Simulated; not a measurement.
# V_Cl in ThCl4 (I4_1/amd), charge +1, part 2 of 3

How does the lattice of ThCl4 (I4_1/amd) respond to V_Cl at charge +1, and which states lie at the filling edge? The model is a cell of 40 host atoms with 1 Cl taken out.

Plane-wave PAW DFT, PBEsol; relaxation and single points of a defect supercell at fixed charge in a uniform background.

So far: Starting point; Relaxing the atoms, PBEsol.

**3. Single point on the relaxed structure**

Level of this step: plane-wave PAW DFT, PBEsol; single point of a charged defect supercell on the structure relaxed with PBEsol.

Defect states can disperse in a cell of this size, so the energy is taken again at a 2×2×2 shifted mesh, on the relaxed structure. This run also reports how far each state near the gap is spread.

The sampling is now a 2×2×2 shifted mesh.

Input file qp1.point/input.yaml:

```yaml
crystal:
  checkpoint: "../qp1.relax.run"
  host: checkpoint
total_charge: 1
basis:
  ecutwfc: 420
  xc_grid: 2
hamiltonian:
  xc: pbesol
kpoints:
  mp_grid: { grid: [2, 2, 2], shift: [0.5, 0.5, 0.5] }
scf:
  occupations: { method: fermi_dirac, width: 0.01 }
  max_iter: 60
output:
  forces: true
  eigenvalues: true
  charged_corrections:
    epsilon: [4.06, 4.06, 3.65]
    static_epsilon: [11.69, 11.69, 6.61]
    defect_position: [0.620679, 0.30619, 0.69381]
  eigenstates: { localisation: true }
  populations: true
  band_densities: [{ bands: [v1, v1] }, { bands: [c1, c1] }]
  write_density: true
  write_potential: true
  volumetric_format: npy
checkpoint:
  read: "../qp1.relax.run"
  write: "../qp1.point.run"
  compress: false
  write_wavefunctions: false
  write_every: 100000
```

The run is started by

```bash
$ dft run input.yaml --threads 4 --pin off --max-ram 7536MiB --backend cpu --events-out ev --progress --plain --runs-dir out
```

Numbers of over 12 decimals in the logs are rounded to 6 here.

Log:

```text
[...]
crystal.checkpoint: the structure is that of <dir>, a `relax` run, at its step 9: its result, under pbesol at a charge of 1 e; 39 atoms read, 0 with a starting moment; crystal.structure_sha256 for this input is
Th: projections on atomic orbitals take those of the free atom [Xe 4f14 5d10] 5f0 6s2 6p6 6d2 7s2, of charge +0.00 (hamiltonian.pseudopotentials.projection_atoms); [...]
[...]
Crystal: 39 atoms, lattice volume = 1070.020 Å³
Basis set: ecut = 420 eV, 20853 PW (Γ), exchange–correlation on 160×160×160 points (8 copies of the dense FFT grid, shifted against one another)
Bands: 195, of which v1, the nominal top of the filled ones, is band 156 counted from 1 (155 counted from 0)
Symmetry: 1 space group operations
[...]
k-points: 4 of 8 (time reversal used)
[...]
Stability of the state it starts from, as read at its close in the unpolarized treatment: not read negative (Ritz values of 1 − χ₀K, real part plus size of imaginary part, from 1.0 to 1.5, by its mixing steps under no symmetry)
[...]
iter 1 solved again at ethr=3.02e-7 eV; its pass at ethr=3.10e-3 eV (dr2=9.41e-4 eV) is discarded
[...]
SCF iter   5: F=-137424.581141 eV  HF=-137424.581141 eV  |F-HF|=4.07e-8  |Δ(HF+E_count)|=   3.30e-7  Δρ=1.38e-6  dr2=5.01e-8  ethr=3.21e-11  ⟨swp⟩=12.0  Hψ=5948  notcnv=0
SCF 1 converged in 5 iterations: F = -137424.581141 eV  dr2 = 5.01e-8
[...]
SCF converged after 5 iterations
Free energy (F): -137424.581141 eV
[...]
Internal energy: -137424.581141 eV  (E = F + TS)
E sigma→0 (E₀):  -137424.581141 eV
Fermi energy:    5.743910 eV
[...]
--- Forces (eV/Å), atoms counted from 1 ---
  atom   1  Th     0.01582697     0.00555091     0.00993961
  atom   2  Th    -0.00401602     0.00808845    -0.00266184
  [... 1 atom left out ...]
  atom   4  Th     0.00006569     0.00404868     0.01044670
  [... 2 atoms left out ...]
  atom   7  Th     0.00337526    -0.02152345     0.00181531
  [... 4 atoms left out ...]
  atom  12  Cl    -0.00214422    -0.00443927    -0.00078234
  [... 2 atoms left out ...]
  atom  15  Cl    -0.00321197     0.00360076     0.00916749
  [... 2 atoms left out ...]
  atom  18  Cl     0.00168262    -0.00352813    -0.01140517
  [... 4 atoms left out ...]
  atom  23  Cl    -0.00713198    -0.00411783     0.00766257
  [... 5 atoms left out ...]
  atom  29  Cl     0.00359888    -0.00228678    -0.01050125
  [... 5 atoms left out ...]
  atom  35  Cl    -0.00713170    -0.00289754    -0.00145524
  [... 1 atom left out ...]
  atom  37  Cl    -0.00095521     0.00097444     0.00863010
  atom  38  Cl     0.00716318     0.00137601     0.01292566
  [... 1 atom left out ...]
  max |Σ_I F_I| component: 1.12e-4 eV/Å
[...]
F Makov-Payne    = n/a  (the rows are of the electrons' constant alone; dft place-levels tells what screens the charge)
[...]
--- Band table (eV) ---
[...]
[... further k-points left out ...]
--- Löwdin populations: 39 sites ---
  site symbol       q [e]
     0     Th     11.2025
     1     Th     11.1944
  [... 1 atom left out ...]
     3     Th     11.1874
  [... 2 atoms left out ...]
     6     Th     11.1671
  [... 4 atoms left out ...]
    11     Cl      7.1486
  [... 2 atoms left out ...]
    14     Cl      7.1486
  [... 2 atoms left out ...]
    17     Cl      7.1507
  [... 4 atoms left out ...]
    22     Cl      7.1299
  [... 5 atoms left out ...]
    28     Cl      7.1477
  [... 5 atoms left out ...]
    34     Cl      7.1552
  [... 1 atom left out ...]
    36     Cl      7.1523
    37     Cl      7.1497
  [... 1 atom left out ...]
  spilling = 0.003217 (of n_electrons = 312.000000)
--- Band densities, each state counted as filled ---
  window                                       electrons  max residual (eV)  cut levels
  bands: [v1, v1]                               2.000000             1.8e-9           0
  bands: [c1, c1]                               2.000000             4.1e-4           0
```

Wall time 50 s (4 threads of Arm Neoverse V1, shared host); peak memory 3.7 GiB.

The column dr2 measures how far the density is from self-consistency, as an energy; F and HF (Harris–Foulkes) agree once it is small.

Under PBEsol at a 2×2×2 shifted mesh the largest force component on this structure is 0.02 eV/Å.

States next to the filling edge at the first k-point, on the run's own zero (eigenstates.tsv). The participation number counts the atoms that a state is spread over, of 39; bands count from 0.

| spin | band | energy (eV) | occupation | participation | largest share on | share |
| --- | --- | --- | --- | --- | --- | --- |
| both | 150 | 3.554 | 2.00 | 24.1 | Cl21 | 0.10 |
| both | 151 | 3.562 | 2.00 | 24.6 | Cl25 | 0.08 |
| both | 152 | 3.615 | 2.00 | 27.9 | Cl15 | 0.07 |
| both | 153 | 3.637 | 2.00 | 20.6 | Cl28 | 0.09 |
| both | 154 | 3.653 | 2.00 | 17.3 | Cl22 | 0.11 |
| both | 155 | 3.861 | 2.00 | 25.9 | Cl21 | 0.07 |
| both | 156 | 7.646 | 0.00 | 4.4 | Th7 | 0.41 |
| both | 157 | 7.686 | 0.00 | 4.6 | Th7 | 0.42 |
| both | 158 | 7.705 | 0.00 | 4.0 | Th7 | 0.46 |
| both | 159 | 7.727 | 0.00 | 8.8 | Th7 | 0.24 |
| both | 160 | 7.737 | 0.00 | 8.0 | Th7 | 0.27 |

Under PBEsol at the first k-point of a 2×2×2 shifted mesh, the highest filled state is spread over 26 of 39 atoms, and the lowest empty one, 3.79 eV above it, is spread over 4 of 39 atoms.

Löwdin populations of the atoms near the centre, and their excess over far atoms of the same element, which can also hold differences between inequivalent host sites (the log counts sites from 0):

| atom | distance from the centre (Å) | electrons | excess |
| --- | --- | --- | --- |
| Cl23 | 2.23 | 7.130 | -0.011 |
| Th7 | 2.94 | 11.167 | -0.028 |
| Cl35 | 3.01 | 7.155 | 0.015 |
| Th4 | 3.30 | 11.187 | -0.008 |
| Cl37 | 3.32 | 7.152 | 0.012 |
| Cl18 | 3.38 | 7.151 | 0.010 |
| Cl29 | 3.40 | 7.148 | 0.007 |
| Cl38 | 3.65 | 7.150 | 0.009 |

Smooth density of the highest filled band in the bc plane at fractional x = 0.621, through the centre, with atoms of Th and Cl within 0.45 Å of it.

Ten steps, logarithmic in the rise over the least value, from '0' (0.00 × 1e-2 Å⁻³) to '9' (4.05 × 1e-2 Å⁻³), each cell a mean:
```
00011100000112110000233210133211
31101100000134442100134420256534
64210000000135776300023321157755
76420000000024677521001110035764
45421000000012456532100011012443
12221000000000123322100111000111
00000000000000000111000222111000
00000000000000000000001333443200
00000000000000000000001344577630
00000000000000011100000133489963
10000111000000012210000011269975
20000111000000001211000000025765
12320111001100000000000000001333
13442110134432000000000000000011
02332221257875210000000000122210
11222332257997321000001100124432
21012332125786443100113442123443
21000111002344554200124675312343
10000010110002344310124677531112
00000011123210122110012456541000
00000000145431000000000123331000
00000000135543100000000001111000
00000000023443100000000000000000
00010000001222100000111100000000
```
Columns run along b (11.3 Å), rows up along c (11.9 Å). Atoms in or near the plane, at fractional coordinates: Th at (0.13, 0.37), Cl at (0.95, 0.87).

Smooth density of the lowest empty band in the bc plane at fractional x = 0.621, through the centre, with atoms of Th and Cl within 0.45 Å of it.

Values in units of 1e-2 Å⁻³, 13 rows by 16 columns, each cell a mean:
```
0.0 0.0 0.0 0.0 0.0 0.0 0.0 0.0 0.0 0.0 0.0 0.0 0.0 0.0 0.0 0.0
0.0 0.0 0.0 0.0 0.0 0.0 0.0 0.0 0.0 0.0 0.0 0.0 0.0 0.0 0.0 0.0
0.0 0.0 0.0 0.0 0.0 0.0 0.0 0.0 0.0 0.0 0.0 0.0 0.0 0.1 0.0 0.0
0.0 0.0 0.0 0.0 0.0 0.0 0.0 0.0 0.0 0.0 0.0 0.0 0.0 0.1 0.0 0.0
0.0 0.0 0.0 0.0 0.1 0.2 0.2 0.1 0.0 0.0 0.0 0.0 0.0 0.0 0.0 0.0
0.0 0.0 0.0 0.0 0.1 0.6 2.0 1.5 0.1 0.0 0.0 0.0 0.0 0.0 0.0 0.0
0.0 0.1 0.2 0.1 0.0 0.2 1.3 1.3 0.5 0.6 0.1 0.0 0.0 0.0 0.0 0.0
0.5 1.2 1.3 0.3 0.0 0.0 0.0 0.5 2.7 2.5 0.7 0.1 0.0 0.0 0.0 0.1
0.1 0.8 1.4 0.7 0.1 0.1 0.0 0.1 0.7 1.2 0.6 0.1 0.0 0.0 0.0 0.0
0.0 0.1 0.1 0.1 0.2 0.1 0.0 0.0 0.0 0.0 0.1 0.3 0.9 0.2 0.0 0.0
0.0 0.0 0.0 0.0 0.0 0.0 0.0 0.0 0.0 0.0 0.0 0.1 0.7 0.3 0.0 0.0
0.0 0.0 0.0 0.0 0.0 0.0 0.0 0.0 0.0 0.0 0.0 0.0 0.0 0.0 0.0 0.0
0.0 0.0 0.0 0.0 0.0 0.0 0.0 0.0 0.0 0.0 0.0 0.0 0.0 0.0 0.0 0.0
```
Columns run along b (11.3 Å), rows up along c (11.9 Å). Atoms in or near the plane, at fractional coordinates: Th at (0.13, 0.37), Cl at (0.95, 0.87).

Electrostatic potential energy in the bc plane at fractional x = 0.621, through the centre, with atoms of Th and Cl within 0.45 Å of it. With pseudopotentials it is smooth inside the atoms' cores, unlike the true potential.

Values in eV, 13 rows by 16 columns, each cell a mean:
```
 10  11  11  11  11  11  11  10  10   9   7   7   9   7  -7  -2
-10  10  11  11  11  11  10   0  -4   7   7   3   3   5 -23 -37
 -9   9  11  11  11  11  11   6  -7   2   8   2  -4  -1   3 -12
 10  11  11  11  11  10  10  11  10  10  10   8   3   1   5   9
 10  11  11  11  10   9   9   9  10  11  11  10  -1 -17   0   9
  8   9  10  10  10   8   6   2   1   9  11  11   6 -19 -18   6
 -4  -8   1   8   9   7   4   1  -1   6  10  11  11   9   5   4
-18 -38 -33  -8   7   5   3   2   3   7  10  11  11  11  10   5
 -1 -29 -38 -30   0  -8 -29  -6   6   7   7   7  10  11   9   7
  8   3 -10 -10   2   5 -10 -10   7  10   3 -21  -7  10  10   8
 11  10   9   7   6   9  10  10  10  11  10  -2 -10   6  11  11
 11  11  11  10   8   8  11  11  11  11  11  10   9   9  11  11
 11  11  11  11  11  11  11  11  11  10  10  10  10  10  10  11
```
Columns run along b (11.3 Å; values clipped at the 3rd and 97th percentile), rows up along c (11.9 Å). Atoms in or near the plane, at fractional coordinates: Th at (0.13, 0.37), Cl at (0.95, 0.87).

**4. A twin run**

The first relaxation is repeated from another random start, with a change in its input.

Input file qp1.try0/input.yaml:

```yaml
crystal:
  lattice:
    - [0.0, 8.44763865, 7.49706721]
    - [8.44763865, 0.0, 7.49706721]
    - [8.44763865, 8.44763865, 0.0]
  atoms:
    - { symbol: Th, position: [0.125, 0.625, 0.875] }
    - { symbol: Th, position: [0.375, 0.875, 0.125] }
[... 1 atom line left out ...]
    - { symbol: Th, position: [0.875, 0.375, 0.625] }
[... 2 atom lines left out ...]
    - { symbol: Th, position: [0.5, 0.5, 0.5] }
[... 4 atom lines left out ...]
    - { symbol: Cl, position: [0.24567919, 0.43118994, 0.75432081] }
[... 2 atom lines left out ...]
    - { symbol: Cl, position: [0.99567919, 0.18118994, 0.50432081] }
[... 1 atom line left out ...]
    - { symbol: Cl, position: [0.37932081, 0.69381006, 0.62067919] }
    - { symbol: Cl, position: [0.62932081, 0.94381006, 0.87067919] }
[... 4 atom lines left out ...]
    - { symbol: Cl, position: [0.75432081, 0.56881006, 0.43118994] }
[... 5 atom lines left out ...]
    - { symbol: Cl, position: [0.44381006, 0.12932081, 0.05618994] }
    - { symbol: Cl, position: [0.69381006, 0.37932081, 0.30618994] }
[... 4 atom lines left out ...]
    - { symbol: Cl, position: [0.80618994, 0.12067919, 0.87932081] }
[... 1 atom line left out ...]
    - { symbol: Cl, position: [0.43118994, 0.24567919, 0.56881006] }
    - { symbol: Cl, position: [0.68118994, 0.49567919, 0.81881006] }
    - { symbol: Cl, position: [0.93118994, 0.74567919, 0.06881006] }
  host:
    repeats: [1, 1, 1]
    atoms:
      - { symbol: Th, position: [0.125, 0.625, 0.875] }
      - { symbol: Th, position: [0.375, 0.875, 0.125] }
      # ... 38 more atoms of the perfect host
total_charge: 1
basis:
  ecutwfc: 420
  xc_grid: 2
hamiltonian:
  xc: pbesol
kpoints:
  mp_grid: { grid: [1, 1, 1] }
scf:
  occupations: { method: fermi_dirac, width: 0.01 }
  max_iter: 60
output:
  forces: true
  charged_corrections:
    epsilon: [4.06, 4.06, 3.65]
    static_epsilon: [11.69, 11.69, 6.61]
    defect_position: [0.620679, 0.30619, 0.69381]
relax:
  f_tol: 0.03
  max_steps: 40
  random_displacement: { amplitude: 0.08, seed: 7100 }
magnetization:
  spin_polarized: true
  initial_magnetization: 2
```

Log:

```text
[...]
Warning: where an SCF of this run starts from atoms to list the orders of its open shells, Th (sites 0, 1, 2, 3, 4, 5, 6, 7, from 0) starts with 0.37 μB on its 5f shell, in the place of the 0.05 μB that the deck gives it: an open f shell starts with all that [...]
[...]
Crystal: 39 atoms, lattice volume = 1070.020 Å³
Basis set: ecut = 420 eV, 20853 PW (Γ), exchange–correlation on 160×160×160 points (8 copies of the dense FFT grid, shifted against one another)
Bands: 196, of which v1, the nominal top of the filled ones, is band 156 counted from 1 (155 counted from 0)
Symmetry: 1 space group operations
k-points: 1
[...]
Starting moments: Σ|m| = 2 μB on 39 of 39 sites
[...]
SCF iter   1: F=—  HF=-137416.689497 eV  |F-HF|=—  |Δ(HF+E_count)|=         —  Δρ=3.04e-2 (↑2.77e-2 ↓3.04e-2)  dr2=1.17e2  dr2_m=3.14e-1  M=2.000 μB ∫|m|=2.135 μB  β_m=0.30  ethr=3.10e-3  ⟨swp⟩=5.0  Hψ=1430  notcnv=0
[...]
spin=Collinear: Kerker preconditioning applied to the charge; magnetization (m = ρ↑ − ρ↓) channel mixes plain (no charge-response kernel on spin).
SCF iter   2: F=—  HF=-137426.614222 eV  |F-HF|=—  |Δ(HF+E_count)|=         —  Δρ=1.89e-2 (↑1.44e-2 ↓1.89e-2)  dr2=4.02e1  dr2_m=3.41e-1  M=0.000 μB ∫|m|=0.265 μB  β_m=0.30  ethr=3.10e-3  ⟨swp⟩=3.0  Hψ=709  notcnv=0  defer=43
[...]
SCF iter  11: F=-137423.029836 eV  HF=-137423.029835 eV  |F-HF|=5.17e-7  |Δ(HF+E_count)|=   1.17e-5  Δρ=3.18e-6 (↑3.08e-6 ↓3.18e-6)  dr2=1.20e-6  dr2_m=1.36e-9  M=0.000 μB ∫|m|=0.000 μB  ethr=1.88e-9  ⟨swp⟩=1.0  Hψ=1086  notcnv=0
WARN: the starting moments were not kept: the SCF closed with an absolute magnetisation of 3.7e-5 μB, where they sum to 2 μB in size (39 sites). That is at most 0.1 of that sum. [...]
SCF 1 converged in 11 iterations: F = -137423.029836 eV  dr2 = 1.20e-6
[...]
relax step   1: F+E_penalty+E_count = -137423.02983566 eV  Δ(F+E_penalty+E_count) = +0.000e0 eV  max|allowed force component| = 1.960e0 eV/Å  Δτ_max = 0.0000 Å  (11 SCF iters, dr2 threshold 2.25e-5 eV, accepted)
[... from here on, the SCF cycles and remarks between the steps are left out, and one step in 5 is shown ...]
relax step   2: F+E_penalty+E_count = -137424.10389996 eV  Δ(F+E_penalty+E_count) = -1.074e0 eV  max|allowed force component| = 7.668e-1 eV/Å  Δτ_max = 0.1947 Å  (7 SCF iters, dr2 threshold 1.00e-4 eV, accepted)
relax step   5: F+E_penalty+E_count = -137424.54934447 eV  Δ(F+E_penalty+E_count) = -3.519e-2 eV  max|allowed force component| = 1.994e-1 eV/Å  Δτ_max = 0.2000 Å  (6 SCF iters, dr2 threshold 5.24e-6 eV, accepted)
[...]
- { symbol: Th, position: [0.377688, 0.878935, 0.120628] }
    - { symbol: Th, position: [0.625389, 0.125433, 0.372588] }
    - { symbol: Th, position: [0.912472, 0.379197, 0.620833] }
    - { symbol: Th, position: [-0.002222, -0.001837, 0.001549] }
    - { symbol: Th, position: [0.252920, 0.249312, 0.246862] }
    - { symbol: Th, position: [0.469921, 0.500836, 0.500263] }
    - { symbol: Th, position: [0.751381, 0.757128, 0.746920] }
    - { symbol: Cl, position: [0.114289, 0.814389, 0.195757] }
    - { symbol: Cl, position: [0.363605, 0.067562, 0.452707] }
    - { symbol: Cl, position: [0.868987, 0.558150, 0.942900] }
    - { symbol: Cl, position: [0.234711, 0.427638, 0.758939] }
    - { symbol: Cl, position: [0.494572, 0.689325, -0.004840] }
    - { symbol: Cl, position: [0.742363, 0.932320, 0.251991] }
    - { symbol: Cl, position: [1.003366, 0.185307, 0.507873] }
    - { symbol: Cl, position: [0.128125, 0.462331, 0.348837] }
[...]
--- Search for a lower minimum behind the relaxation: the rows below count on from the relaxation's ---
[...]
SCF 1 converged in 13 iterations: F = -137424.570929 eV  dr2 = 1.67e-9
iteration 13: the least curvature of the free energy that was read at this close is 0.916 (0.916 in the run's own bands): not negative
Bands: 199, of which v1, the nominal top of the filled ones, is band 156 counted from 1 (155 counted from 0)
Starting moments: Σ|m| = 8 μB on 8 of 39 sites
[...]
SCF converged after 6 iterations
Magnetization: 0.0000 μB (156.0000 up, 156.0000 down)
Absolute magnetization: 0.0000 μB (∫|ρ↑−ρ↓|, with the PAW one-centre terms)
[...]
Per-site moments (μB) at R_I (Å): [(3.338081791230831e-9, 1.117381), (4.617358264351361e-9, 1.099721), (2.6193927510842808e-9, 1.118316), [... 36 left out ...]
Free energy (F): -137424.570929 eV
[...]
Internal energy: -137424.570929 eV  (E = F + TS)
E sigma→0 (E₀):  -137424.570929 eV
Fermi energy:    5.796541 eV
[...]
--- Forces (eV/Å), atoms counted from 1 ---
[...]
atom  36  Cl     0.00165806    -0.00428365    -0.00016014
  atom  37  Cl    -0.00096961    -0.00231912     0.01414372
  atom  38  Cl     0.00253931    -0.00186222     0.00497218
  atom  39  Cl     0.00348588    -0.00407492     0.00607558
  max |Σ_I F_I| component: 4.44e-5 eV/Å
[...]
--- Band table (eV) ---
  [... further k-points left out ...]
--- Relaxed structure (10 steps of the walk, 10 accepted, 0 SCFs on fresh bases) ---
  F+E_penalty+E_count = -137424.57092916 eV   max|allowed force component| = 1.580e-2 eV/Å
  atoms:
[...]
- { symbol: Th, position: [-0.002222, -0.001837, 0.001549] }
    - { symbol: Th, position: [0.252920, 0.249312, 0.246862] }
    - { symbol: Th, position: [0.469921, 0.500836, 0.500263] }
    - { symbol: Th, position: [0.751381, 0.757128, 0.746920] }
[...]
- { symbol: Cl, position: [0.188681, 0.991384, 0.322589] }
    - { symbol: Cl, position: [0.455510, 0.220547, 0.594724] }
    - { symbol: Cl, position: [0.695971, 0.497852, 0.809841] }
    - { symbol: Cl, position: [0.922471, 0.749687, 0.070111] }
```

Elapsed: 2.1 min, on 4 threads; peak memory 1.6 GiB.

The change under test: free moment. Keys that steer the run, such as step limits, occupations and the start, can differ too, as the input shows.

Step by step:

| step | energy less that of the first step (eV) | largest force component (eV/Å) |
| --- | --- | --- |
| 1 | 0.0000 | 1.9596 |
| 2 | -1.0741 | 0.7668 |
| 3 | -1.3892 | 0.3162 |
| 4 | -1.4843 | 0.1756 |
| 5 | -1.5195 | 0.1994 |
| 6 | -1.5337 | 0.1544 |
| 7 | -1.5396 | 0.0194 |
| 8 | -1.5396 | 0.0194 |
| 9 | -1.5406 | 0.0267 |
| 10 | -1.5411 | 0.0158 |

The atoms that moved most (Å, from the sites as typed, ahead of the random displacement, the mean shift of all atoms taken out):

```
atom      dx      dy      dz  length
Cl23  -0.030   0.290  -0.896   0.942
 Th4   0.002   0.277   0.317   0.421
Cl37   0.008   0.420  -0.001   0.420
Cl24  -0.300   0.197   0.126   0.381
 Th7   0.011  -0.256  -0.215   0.334
Cl30   0.040  -0.283  -0.070   0.294
Cl33  -0.193  -0.166  -0.063   0.262
Cl16  -0.027  -0.199   0.135   0.241
```

Final coordinates:

```xyz
39
Lattice="0.0000 8.4476 7.4971 8.4476 0.0000 7.4971 8.4476 8.4476 0.0000" Properties=species:S:1:pos:R:3 pbc="T T T"
Th   12.7114    8.4352    5.5815
Th    8.4439    4.2096    9.4210
Th    4.2071    8.4306    5.6290
Th    8.4479   12.9528    9.6837
Th   -0.0024   -0.0057   -0.0304
Th    4.1915    4.2220    3.7653
Th    8.4569    8.1958    7.2778
Th   12.7057   12.6571   11.3094
Cl    8.5333    2.6192    6.9624
Cl    4.3950    6.8959    3.2325
Cl   12.6803   15.3062   10.6993
Cl   10.0238    8.3940    4.9657
Cl    5.7823    4.1371    8.8758
Cl   10.0046    8.3999   12.5552
Cl    5.8557   12.7664    8.9116
Cl    6.8525    4.0292    4.4267
Cl   11.0810    8.2720    7.9521
Cl   15.3645   12.6561   11.8511
Cl    2.6449    8.3969    8.0500
Cl   12.8043    5.7899    6.1941
Cl    8.5836   10.0399    2.4112
Cl    4.1609    5.7574    6.1726
Cl    8.4165   10.3084    9.0192
Cl    8.1458    7.0816    2.5436
Cl   12.5184   11.0722    6.1701
Cl    8.5122    6.9357    9.7995
Cl    4.2262   11.0784    6.2284
Cl   14.2393    8.6056    8.0060
Cl    1.5392    4.2160    4.3353
Cl    5.8295    8.1686    7.9705
Cl   10.0388   12.8310   11.9685
Cl    4.3268    1.5767    3.1692
Cl    8.2533    5.6292    6.8811
Cl   12.5072   10.0217   10.7195
Cl    8.5179   14.1294    7.1422
Cl   11.1000    4.3190    8.8470
Cl    6.8871    8.8720    5.0684
Cl   11.0469   12.7206    8.9502
Cl    6.9254    8.3850   12.5363
```

With the change (free moment) the relaxation ends 0.000 eV above the first, level with it.

The relaxation ends 40 meV an atom lower than the displaced start, with a largest force component of 0.016 eV/Å. The starting moments have collapsed: the run ends non-magnetic.

(Continued in part 3 of 3.)

[Logs are printed without paths, hosts, clocks, repeated set-up lines and the standing remarks that a program may print on its own settings, such as how far it seeks lower states.]

[Hosts, paths, dates, database ids (printed as entryN), source tags and the programs' standing remarks are cut or masked in the printed files.]

[A defect's name tells the site on which it was built; relaxed atoms can leave that site.]

[For some hosts the program warned that the k-mesh of the response run may be too coarse for force constants and the static dielectric constant; such warnings are not shown here.]
